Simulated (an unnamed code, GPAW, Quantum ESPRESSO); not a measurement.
# Bilayer T-ZrS2: surface electronic structure, part 4 of 8

Wanted: the bands by layer, the work function or ionisation potential, and valence spectra of bilayer T-ZrS2.

unnamed code, Quantum ESPRESSO 7.5 and GPAW 26.7.0; DFT, PBEsol, plane-wave PAW, default files, scalar-relativistic (the session's first sound run).

So far, gap on the k-mesh (eV): step 2 (the crystal that the slab is cut from) 0.722.

## Step 6: Quantum ESPRESSO: planar potential

Level of this step: DFT, PBEsol, plane waves, ultrasoft GBRV pseudopotentials, scalar-relativistic (Quantum ESPRESSO).

pp.x writes the bare plus Hartree potential and average.x takes its planar mean, whose flat part in the vacuum is the vacuum level.

File pp.in:

```
&inputpp
  prefix = 'pes'
  outdir = './tmp'
  filplot = 'v.dat'
  plot_num = 11
/
```

File average.in:

```
1
v.dat
1.0
400
3
3.779
```

Launch:

```sh
$ OMP_NUM_THREADS=1 pp.x -in pp.in > pp.out
$ OMP_NUM_THREADS=1 average.x < average.in > average.out
```

The log of the run:

```text
[banner, memory and clock lines left out]
Program POST-PROC v.7.5 starts

          URL

     ./tmp/pes.save/

     IMPORTANT: XC functional enforced from input :
     Exchange-correlation= PBESOL
                           (   1   4  10   8   0   0   0)
     Any further DFT definition will be discarded
     Please, verify this is what you really want

     G-vector sticks info

     negative rho (up, down):  1.242E-01 0.000E+00

     Calling punch_plot, plot_num =  11
     Writing data to file  v.dat
     Message from routine chdens:
     namelist plot not found or invalid, exiting
```

This step gave:

```yaml
ionisation_potential_upper_face: 6.359 eV
upper_vacuum_level_less_the_lowest_empty_level_kohn_sham_affinity: 5.39 eV
ionisation_potential_lower_face: 6.359 eV
```

The planar mean, electrostatic potential oscillates, so the rows of the table below give means over windows of 1.81 Å about each position, cut where the curve ends. Its maxima inside the range that stand out by 2 % of the span (Å: eV): 8.3: -5.79, 9.9: -5.85, 11.9: 5.21, 13.8: -5.85, 15.5: -5.79. Its minima: 7.7: -9.39, 9.1: -20.3, 10.5: -9.43, 13.3: -9.43, 14.7: -20.3, 16.0: -9.39.

From the valence-band maximum. Table of planar mean, electrostatic potential by z; means over each step:

```
z (Å)  planar mean, electrostatic potential (eV)
 0.91                                       6.36
 2.71                                       6.36
 4.52                                       6.35
 6.33                                       4.57
 8.14                                      -9.57
 9.95                                      -10.6
11.76                                       2.67
13.57                                      -8.42
15.38                                      -11.4
17.20                                       3.04
19.00                                       6.35
20.81                                       6.36
22.62                                       6.36
```

## Step 7: Projected DOS and spectra

projwfc.x splits the states by atom and shell, which the spectra need, since each shell has its own cross section.

File projwfc.in:

```
&projwfc
  prefix = 'pes'
  outdir = './tmp'
  filpdos = 'pes'
  ngauss = 0
  degauss = 0.00882
  DeltaE = 0.05
  Emin = -29.2
  Emax = 12.8
/
```

Launch:

```sh
$ OMP_NUM_THREADS=1 mpirun -n 8 projwfc.x -in projwfc.in > projwfc.out
```

The log of the run:

```text
[banner, memory and clock lines left out]
Program PROJWFC v.7.5 starts

          URL

     ./tmp/pes.save/

     IMPORTANT: XC functional enforced from input :
     Exchange-correlation= PBESOL
                           (   1   4  10   8   0   0   0)
     Any further DFT definition will be discarded
     Please, verify this is what you really want

     negative rho (up, down):  1.242E-01 0.000E+00

     Gaussian broadening (read from input): ngauss,degauss=   0    0.008820

     Calling projwave ....
     one sub-group per band group will be used

     linear algebra parallelized on   4 procs

  Problem Sizes
  natomwfc =           42
  nx       =           21
  nbnd     =           33
  nkstot   =           19
  npwx     =         1028
  nkb      =          108

     Atomic states used for projection
     (read from pseudopotential files):

     state #   1: atom   1 (S  ), wfc  1 (l=0 m= 1)
     state #   2: atom   1 (S  ), wfc  2 (l=1 m= 1)
     state #   3: atom   1 (S  ), wfc  2 (l=1 m= 2)
     state #   4: atom   1 (S  ), wfc  2 (l=1 m= 3)
     state #   5: atom   2 (Zr ), wfc  1 (l=0 m= 1)
     state #   6: atom   2 (Zr ), wfc  2 (l=1 m= 1)
     state #   7: atom   2 (Zr ), wfc  2 (l=1 m= 2)
     state #   8: atom   2 (Zr ), wfc  2 (l=1 m= 3)
     state #   9: atom   2 (Zr ), wfc  3 (l=2 m= 1)
     state #  10: atom   2 (Zr ), wfc  3 (l=2 m= 2)
     state #  11: atom   2 (Zr ), wfc  3 (l=2 m= 3)
     state #  12: atom   2 (Zr ), wfc  3 (l=2 m= 4)
     state #  13: atom   2 (Zr ), wfc  3 (l=2 m= 5)
     state #  14: atom   2 (Zr ), wfc  4 (l=0 m= 1)
     state #  15: atom   2 (Zr ), wfc  5 (l=1 m= 1)
     state #  16: atom   2 (Zr ), wfc  5 (l=1 m= 2)
     state #  17: atom   2 (Zr ), wfc  5 (l=1 m= 3)
     state #  18: atom   3 (S  ), wfc  1 (l=0 m= 1)
     state #  19: atom   3 (S  ), wfc  2 (l=1 m= 1)
     state #  20: atom   3 (S  ), wfc  2 (l=1 m= 2)
     state #  21: atom   3 (S  ), wfc  2 (l=1 m= 3)
     state #  22: atom   4 (S  ), wfc  1 (l=0 m= 1)
     state #  23: atom   4 (S  ), wfc  2 (l=1 m= 1)
     state #  24: atom   4 (S  ), wfc  2 (l=1 m= 2)
     state #  25: atom   4 (S  ), wfc  2 (l=1 m= 3)
     state #  26: atom   5 (Zr ), wfc  1 (l=0 m= 1)
     state #  27: atom   5 (Zr ), wfc  2 (l=1 m= 1)
     state #  28: atom   5 (Zr ), wfc  2 (l=1 m= 2)
     state #  29: atom   5 (Zr ), wfc  2 (l=1 m= 3)
     state #  30: atom   5 (Zr ), wfc  3 (l=2 m= 1)
     state #  31: atom   5 (Zr ), wfc  3 (l=2 m= 2)
     state #  32: atom   5 (Zr ), wfc  3 (l=2 m= 3)
     state #  33: atom   5 (Zr ), wfc  3 (l=2 m= 4)
     state #  34: atom   5 (Zr ), wfc  3 (l=2 m= 5)
     state #  35: atom   5 (Zr ), wfc  4 (l=0 m= 1)
     state #  36: atom   5 (Zr ), wfc  5 (l=1 m= 1)
     state #  37: atom   5 (Zr ), wfc  5 (l=1 m= 2)
     state #  38: atom   5 (Zr ), wfc  5 (l=1 m= 3)
     state #  39: atom   6 (S  ), wfc  1 (l=0 m= 1)
     state #  40: atom   6 (S  ), wfc  2 (l=1 m= 1)
     state #  41: atom   6 (S  ), wfc  2 (l=1 m= 2)
     state #  42: atom   6 (S  ), wfc  2 (l=1 m= 3)

 k =   0.0000000000  0.0000000000  0.0000000000
==== e(   1) =   -48.37951 eV ====
     psi = 0.485*[#   5]+0.485*[#  26]+0.005*[#  14]+0.005*[#  35]+0.003*[#   2]
          +0.003*[#  40]+0.003*[#  19]+0.003*[#  23]+0.001*[#   9]+0.001*[#  30]

    |psi|^2 = 1.000
==== e(   2) =   -48.37951 eV ====
     psi = 0.485*[#   5]+0.485*[#  26]+0.005*[#  14]+0.005*[#  35]+0.004*[#  19]
          +0.004*[#  23]+0.004*[#   2]+0.004*[#  40]+0.001*[#   9]+0.001*[#  30]

    |psi|^2 = 1.000
==== e(   3) =   -26.50349 eV ====
     psi = 0.487*[#   6]+0.487*[#  27]+0.005*[#  15]+0.005*[#  36]+0.003*[#   1]
          +0.003*[#  39]+0.003*[#  18]+0.003*[#  22]
    |psi|^2 = 1.000
==== e(   4) =   -26.50264 eV ====
     psi = 0.488*[#   6]+0.488*[#  27]+0.004*[#  15]+0.004*[#  36]+0.003*[#  18]
          +0.003*[#  22]+0.003*[#   1]+0.003*[#  39]+0.001*[#  19]+0.001*[#  23]

    |psi|^2 = 1.000
==== e(   5) =   -26.33116 eV ====
     psi = 0.245*[#   7]+0.245*[#   8]+0.245*[#  28]+0.245*[#  29]+0.004*[#  16]
          +0.004*[#  17]+0.004*[#  37]+0.004*[#  38]
    |psi|^2 = 1.000
==== e(   6) =   -26.33116 eV ====
     psi = 0.245*[#   7]+0.245*[#   8]+0.245*[#  28]+0.245*[#  29]+0.004*[#  16]
          +0.004*[#  17]+0.004*[#  37]+0.004*[#  38]
    |psi|^2 = 1.000
==== e(   7) =   -26.33114 eV ====
     psi = 0.245*[#   7]+0.245*[#   8]+0.245*[#  28]+0.245*[#  29]+0.004*[#  16]
          +0.004*[#  17]+0.004*[#  37]+0.004*[#  38]
    |psi|^2 = 1.000
==== e(   8) =   -26.33114 eV ====
     psi = 0.245*[#   7]+0.245*[#   8]+0.245*[#  28]+0.245*[#  29]+0.004*[#  16]
          +0.004*[#  17]+0.004*[#  37]+0.004*[#  38]
    |psi|^2 = 1.000
==== e(   9) =   -12.42277 eV ====
     psi = 0.189*[#  18]+0.189*[#  22]+0.186*[#  14]+0.186*[#  35]+0.103*[#   1]
          +0.103*[#  39]+0.011*[#  15]+0.011*[#  36]+0.007*[#   5]+0.007*[#  26]
          +0.002*[#   2]+0.002*[#  40]
    |psi|^2 = 0.999
==== e(  10) =   -12.15194 eV ====
     psi = 0.176*[#  14]+0.176*[#  35]+0.171*[#   1]+0.171*[#  39]+0.128*[#  18]
          +0.128*[#  22]+0.008*[#   5]+0.008*[#  26]+0.006*[#  19]+0.006*[#  23]
          +0.005*[#  15]+0.005*[#  36]+0.003*[#   2]+0.003*[#  40]+0.002*[#   9]
          +0.002*[#  30]
    |psi|^2 = 0.999
==== e(  11) =   -11.19954 eV ====
     psi = 0.219*[#   1]+0.219*[#  39]+0.155*[#  15]+0.155*[#  36]+0.107*[#  18]
          +0.107*[#  22]+0.010*[#   6]+0.010*[#  27]+0.005*[#  14]+0.005*[#  35]

    |psi|^2 = 0.999
==== e(  12) =   -10.85488 eV ====
     psi = 0.215*[#  18]+0.215*[#  22]+0.152*[#   1]+0.152*[#  39]+0.120*[#  15]
          +0.120*[#  36]+0.010*[#   6]+0.010*[#  27]+0.002*[#  14]+0.002*[#  19]
          +0.002*[#  23]+0.002*[#  35]
    |psi|^2 = 0.999
==== e(  13) =    -4.06139 eV ====
     psi = 0.221*[#  19]+0.221*[#  23]+0.136*[#   9]+0.136*[#  30]+0.101*[#   2]
          +0.101*[#  40]+0.020*[#   1]+0.020*[#  39]+0.007*[#  14]+0.007*[#  35]
          +0.007*[#   5]+0.007*[#  26]+0.004*[#  18]+0.004*[#  22]+0.002*[#  15]
          +0.002*[#  36]
    |psi|^2 = 0.996
==== e(  14) =    -3.25116 eV ====
     psi = 0.194*[#   2]+0.194*[#  40]+0.155*[#   9]+0.155*[#  30]+0.084*[#  19]
          +0.084*[#  23]+0.031*[#  18]+0.031*[#  22]+0.013*[#   1]+0.013*[#  39]
          +0.010*[#  14]+0.010*[#  35]+0.006*[#   5]+0.006*[#  26]+0.004*[#  15]
          +0.004*[#  36]
    |psi|^2 = 0.993
==== e(  15) =    -2.45193 eV ====
     psi = 0.089*[#  12]+0.089*[#  13]+0.089*[#  33]+0.089*[#  34]+0.070*[#  20]
          +0.070*[#  21]+0.070*[#  24]+0.070*[#  25]+0.061*[#   3]+0.061*[#   4]
          +0.061*[#  41]+0.061*[#  42]+0.028*[#  10]+0.028*[#  11]+0.028*[#  31]
          +0.028*[#  32]
    |psi|^2 = 0.994
==== e(  16) =    -2.45193 eV ====
[...]
+0.001*[#  25]
[...]
+0.001*[#  25]
[...]
+0.001*[#  42]
[...]
+0.001*[#  42]
[...]
+0.003*[#   1]+0.003*[#  39]
[...]
+0.007*[#   1]+0.007*[#  39]+0.004*[#  15]+0.004*[#  36]
[...]
+0.052*[#  32]
[...]
+0.052*[#  32]
[...]
+0.055*[#  32]
[...]
k =   0.0000000000  0.0962250449  0.0000000000
[...]
+0.002*[#  14]+0.002*[#  35]
[...]
+0.002*[#  14]+0.002*[#  35]
[...]
+0.003*[#  39]+0.003*[#  18]+0.003*[#  22]
[...]
+0.003*[#  15]+0.003*[#  36]+0.003*[#  39]
[...]
+0.004*[#  17]+0.004*[#  37]+0.004*[#  38]
[...]
+0.004*[#  17]+0.004*[#  37]+0.004*[#  38]
[...]
+0.002*[#  40]
[...]
+0.002*[#  10]+0.002*[#  11]+0.002*[#  31]+0.002*[#  32]
[...]
+0.001*[#   4]+0.001*[#  41]+0.001*[#  42]
[...]
+0.002*[#  22]
[...]
+0.003*[#  32]+0.002*[#   6]+0.002*[#  27]
[...]
+0.004*[#  39]+0.004*[#  18]+0.004*[#  22]
[...]
+0.001*[#  37]+0.001*[#  38]
[...]
+0.001*[#  39]+0.001*[#   2]+0.001*[#  40]
[...]
+0.001*[#  22]+0.001*[#   1]+0.001*[#  39]
[...]
+0.001*[#  18]+0.001*[#  22]+0.001*[#  39]
[...]
+0.003*[#  23]+0.001*[#   9]+0.001*[#  30]
[...]
k =   0.0000000000  0.1924500897  0.0000000000
[...]
+0.001*[#  28]+0.001*[#  29]
[...]
+0.001*[#  37]+0.001*[#  38]
[...]
+0.002*[#  31]+0.002*[#  32]
[...]
+0.001*[#  16]+0.001*[#  17]+0.001*[#  37]+0.001*[#  38]
[...]
+0.002*[#  31]+0.002*[#  32]
[...]
+0.002*[#  17]+0.002*[#  35]+0.002*[#  37]+0.002*[#  38]
[...]
+0.003*[#  16]+0.003*[#  17]+0.003*[#  37]+0.003*[#  38]
[...]
k =   0.0000000000  0.2886751346  0.0000000000
[...]
+0.002*[#  35]+0.002*[#  40]
[...]
+0.002*[#  19]+0.002*[#  23]+0.002*[#  14]+0.002*[#  35]
[...]
+0.001*[#   7]+0.001*[#   8]+0.001*[#  28]+0.001*[#  29]
[...]
+0.001*[#   7]+0.001*[#   8]+0.001*[#  28]+0.001*[#  29]
[...]
+0.002*[#  37]+0.002*[#  38]+0.001*[#  18]+0.001*[#  22]
[...]
k =   0.0000000000  0.3849001795  0.0000000000
[...]
+0.002*[#  16]+0.002*[#  17]+0.002*[#  37]+0.002*[#  38]
[...]
+0.001*[#   7]+0.001*[#   8]+0.001*[#  28]+0.001*[#  29]
[...]
+0.001*[#   7]+0.001*[#   8]+0.001*[#  28]+0.001*[#  29]
[...]
+0.001*[#  16]+0.001*[#  17]+0.001*[#  37]+0.001*[#  38]
[...]
+0.003*[#  14]+0.003*[#  35]+0.002*[#   1]+0.002*[#  39]
[...]
+0.002*[#  37]+0.002*[#  38]
[...]
+0.003*[#  24]+0.003*[#  25]+0.001*[#   5]+0.001*[#  26]
[...]
k =   0.0000000000  0.4811252244  0.0000000000
[...]
+0.001*[#   5]+0.001*[#  26]
[...]
+0.003*[#  19]+0.003*[#  23]
[...]
+0.001*[#  37]+0.001*[#  38]
[...]
+0.001*[#  37]+0.001*[#  38]
[...]
k =   0.0000000000 -0.5773502692  0.0000000000
[...]
+0.002*[#  24]+0.002*[#  25]
[...]
k =   0.0833333333  0.1443375673  0.0000000000
[...]
psi = 0.244*[#   7]+0.244*[#   8]+0.244*[#
[... cut ...]
11]+0.031*[#  31]+0.031*[#  32]
[...]
+0.001*[#  15]+0.001*[#  36]
[...]
+0.005*[#   9]+0.005*[#  30]+0.002*[#   5]+0.002*[#  26]
[...]
k =   0.1666666667  0.3849001795  0.0000000000
[...]
+0.002*[#  42]
[...]
+0.002*[#  42]
[...]
+0.002*[#  25]+0.002*[#  41]+0.002*[#  42]
[...]
+0.002*[#  25]+0.002*[#  41]+0.002*[#  42]
[...]
+0.003*[#  29]
[...]
+0.002*[#  29]+0.002*[#   6]+0.002*[#  27]
[...]
+0.003*[#  26]
[...]
+0.006*[#   2]+0.006*[#  40]+0.003*[#   5]+0.003*[#  26]
[...]
+0.003*[#  37]+0.003*[#  38]+0.002*[#   1]+0.002*[#  39]
[...]
+0.001*[#  29]+0.001*[#  18]+0.001*[#  22]
[...]
+0.002*[#  29]+0.002*[#  15]+0.002*[#  36]
[...]
+0.002*[#  35]+0.002*[#  39]+0.001*[#   9]+0.001*[#  30]
[...]
+0.001*[#   8]+0.001*[#  28]+0.001*[#  29]
[...]
+0.004*[#  27]+0.003*[#  18]+0.003*[#  22]
[...]
+0.002*[#  11]+0.002*[#  31]+0.002*[#  32]
[...]
+0.001*[#  36]
[...]
+0.002*[#  35]+0.002*[#  36]
    |psi|^2 = 0.969
==== e(  27) =     2.89716 eV ====
     psi = 0.111*[#  12]+0.111*[#  13]+0.111*[#  33]+0.111*[#  34]+0.054*[#   9]
[...]
+0.003*[#  22]
    |psi|^2 = 0.967
==== e(  28) =     3.12019 eV ====
     psi = 0.104*[#  12]+0.104*[#  13]+0.104*[#  33]+0.104*[#  34]+0.046*[#  10]
[...]
+0.001*[#  17]+0.001*[#  37]+0.001*[#  38]+0.001*[#   1]
    |psi|^2 = 0.969
==== e(  29) =     3.96921 eV ====
     psi = 0.158*[#   9]+0.158*[#  30]+0.132*[#  12]+0.132*[#  13]+0.132*[#  33]
[...]
+0.003*[#   2]+0.003*[#  40]+0.003*[#  19]+0.003*[#  23]
    |psi|^2 = 0.981
==== e(  30) =     3.99551 eV ====
     psi = 0.177*[#   9]+0.177*[#  30]+0.120*[#  12]+0.120*[#  13]+0.120*[#  33]
[...]
+0.004*[#   2]+0.004*[#  40]+0.004*[#  19]+0.004*[#  23]
    |psi|^2 = 0.991
==== e(  31) =     4.97571 eV ====
     psi = 0.122*[#  10]+0.122*[#  11]+0.122*[#  31]+0.122*[#  32]+0.025*[#   3]
[...]
+0.002*[#   5]+0.002*[#  26]+0.001*[#  14]+0.001*[#  35]
    |psi|^2 = 0.907
==== e(  32) =     5.17894 eV ====
     psi = 0.112*[#  10]+0.112*[#  11]+0.112*[#  31]+0.112*[#  32]+0.034*[#  20]
[...]
+0.016*[#  23]+0.013*[#   9]+0.013*[#  30]+0.010*[#   2]+0.010*[#  40]
          +0.010*[#  12]+0.010*[#  13]+0.010*[#  33]+0.010*[#  34]+0.009*[#  16]
          +0.009*[#  17]+0.009*[#  37]+0.009*[#  38]+0.005*[#  14]+0.005*[#  35]
          +0.005*[#  15]+0.005*[#  36]+0.005*[#  18]+0.005*[#  22]+0.001*[#   5]
          +0.001*[#  26]
    |psi|^2 = 0.887
==== e(  33) =     5.93458 eV ====
     psi = 0.097*[#  10]+0.097*[#  11]+0.097*[#  31]+0.097*[#  32]+0.037*[#  18]
          +0.037*[#  22]+0.037*[#   1]+0.037*[#  39]+0.032*[#  12]+0.032*[#  13]
          +0.032*[#  33]+0.032*[#  34]+0.030*[#   2]+0.030*[#  40]+0.020*[#  15]
          +0.020*[#  36]+0.020*[#  19]+0.020*[#  23]+0.014*[#  20]+0.014*[#  21]
          +0.014*[#  24]+0.014*[#  25]+0.011*[#   3]+0.011*[#   4]+0.011*[#  41]
          +0.011*[#  42]
    |psi|^2 = 0.904

 k =   0.1666666667  0.4811252243  0.0000000000
==== e(   1) =   -48.35686 eV ====
     psi = 0.475*[#   5]+0.475*[#  26]+0.007*[#  14]+0.007*[#  35]+0.004*[#  16]
          +0.004*[#  17]+0.004*[#  37]+0.004*[#  38]+0.002*
```

This step gave:

- gap from the DOS mesh: 0.969 eV
- share of occupied states in no projected shell: 0.0035 of the occupied states in the window

The DOS has structure finer than the step of the table below, so its rows give means over 2 eV, whole bins alone (the curve runs from -28.8 to 4.59 eV). Peaks (eV: height): total -26.8: 39.6, -11.3: 11.1, -2.5: 10.8, 3.6: 8.63; S 3p -3.4: 5.42, -2.5: 6.86, -2.1: 6.32, -1.2: 5.99; S 3s -11.3: 8.22; Zr 4d -3.4: 1.91, -2.5: 3.34, 1.9: 3.97, 3.6: 7.22; Zr 5p -26.7: 0.269, -11.3: 1.85, -3.4: 0.759.

The DOS by E, zero at the valence-band maximum; means over each step; values in states/eV/cell:

```
E (eV)   total    S 3p    S 3s    Zr 4d    Zr 5p    Zr 5s  Zr 4p
   -26    5.65  0.0800  0.0238  0.00738   0.0406  0.00773   5.49
   -24       0       0       0        0        0        0      0
   -22       0       0       0        0        0        0      0
   -20       0       0       0        0        0        0      0
   -18       0       0       0        0        0        0      0
   -16       0       0       0        0        0        0      0
   -14  8.6e-5       0  5.0e-5        0   3.6e-6   3.2e-5      0
   -12    3.97  0.0194    2.80    0.338    0.616    0.201      0
   -10  0.0261  7.1e-5  0.0194   4.9e-4  0.00602   7.9e-5      0
    -8       0       0       0        0        0        0      0
    -6       0       0       0        0        0        0      0
    -4    3.63    2.30  0.0813    0.833    0.236    0.160      0
    -2    6.69    4.77   0.138     1.42    0.232   0.0905      0
     0    1.72    1.49  0.0176    0.149   0.0372  0.00424      0
     2    3.33   0.676  0.0307     2.46   0.0285   0.0285      0
```

Simulated valence spectra by photon energy, shown to 13 eV, since a deeper line would dwarf them at some energies; the 100 % can be that line's tail at the edge; this run's widths, added to any smearing of the DOS itself: Gaussian 0.15 eV, Lorentzian 0.05 eV plus 0.03 an eV of depth. The intensity by binding energy, zero at the valence-band maximum; values in % of the maximum within 13 eV:

```
binding energy (eV)  21.2 eV  150 eV  900 eV  1486.7 eV  5414.7 eV
                 -1    0.459   0.650   0.460      0.355      0.200
                  0     7.11    11.9    5.45       3.51       1.05
                  1     45.8    68.6    34.4       22.4       6.91
                  2     66.4    80.2    49.7       33.8       12.4
                  3     56.3    62.0    41.0       28.1       10.3
                  4     41.3    44.5    30.3       20.8       8.21
                  5     2.02    2.35    1.76       1.32      0.698
                  6    0.557   0.831   0.781      0.669      0.489
                  7    0.285   0.630   0.717      0.670      0.573
                  8    0.176   0.699   0.890      0.871      0.809
                  9    0.121    1.10    1.45       1.45       1.40
                 10   0.0881    2.80    3.64       3.66       3.65
                 11        -    33.2    42.0       42.3       42.6
                 12        -    33.3    43.0       43.3       44.1
```

Spectra as before, but with a recipe of its own (widths, and in some runs the light), which changes peak heights and what is resolved: Gaussian 0.15 eV, Lorentzian 0.05 eV plus 0.03 times the binding energy, linear light, analyser at 0°, emission 0° from the normal, Fermi edge at 300 K; some photon energies differ too.

(Continued in part 5 of 8.)

[Logs are printed without paths, hosts, clocks, repeated set-up lines and the standing remarks that a program may print on its own settings, such as how far it seeks lower states.]

[Hosts, paths, dates, database ids (printed as entryN), source tags and the programs' standing remarks are cut or masked in the printed files.]

[Maps of the electrostatic potential energy from the unnamed code leave out the sawtooth potential of an applied field or a dipole correction, so their vacuum need not be flat; work functions include it.]
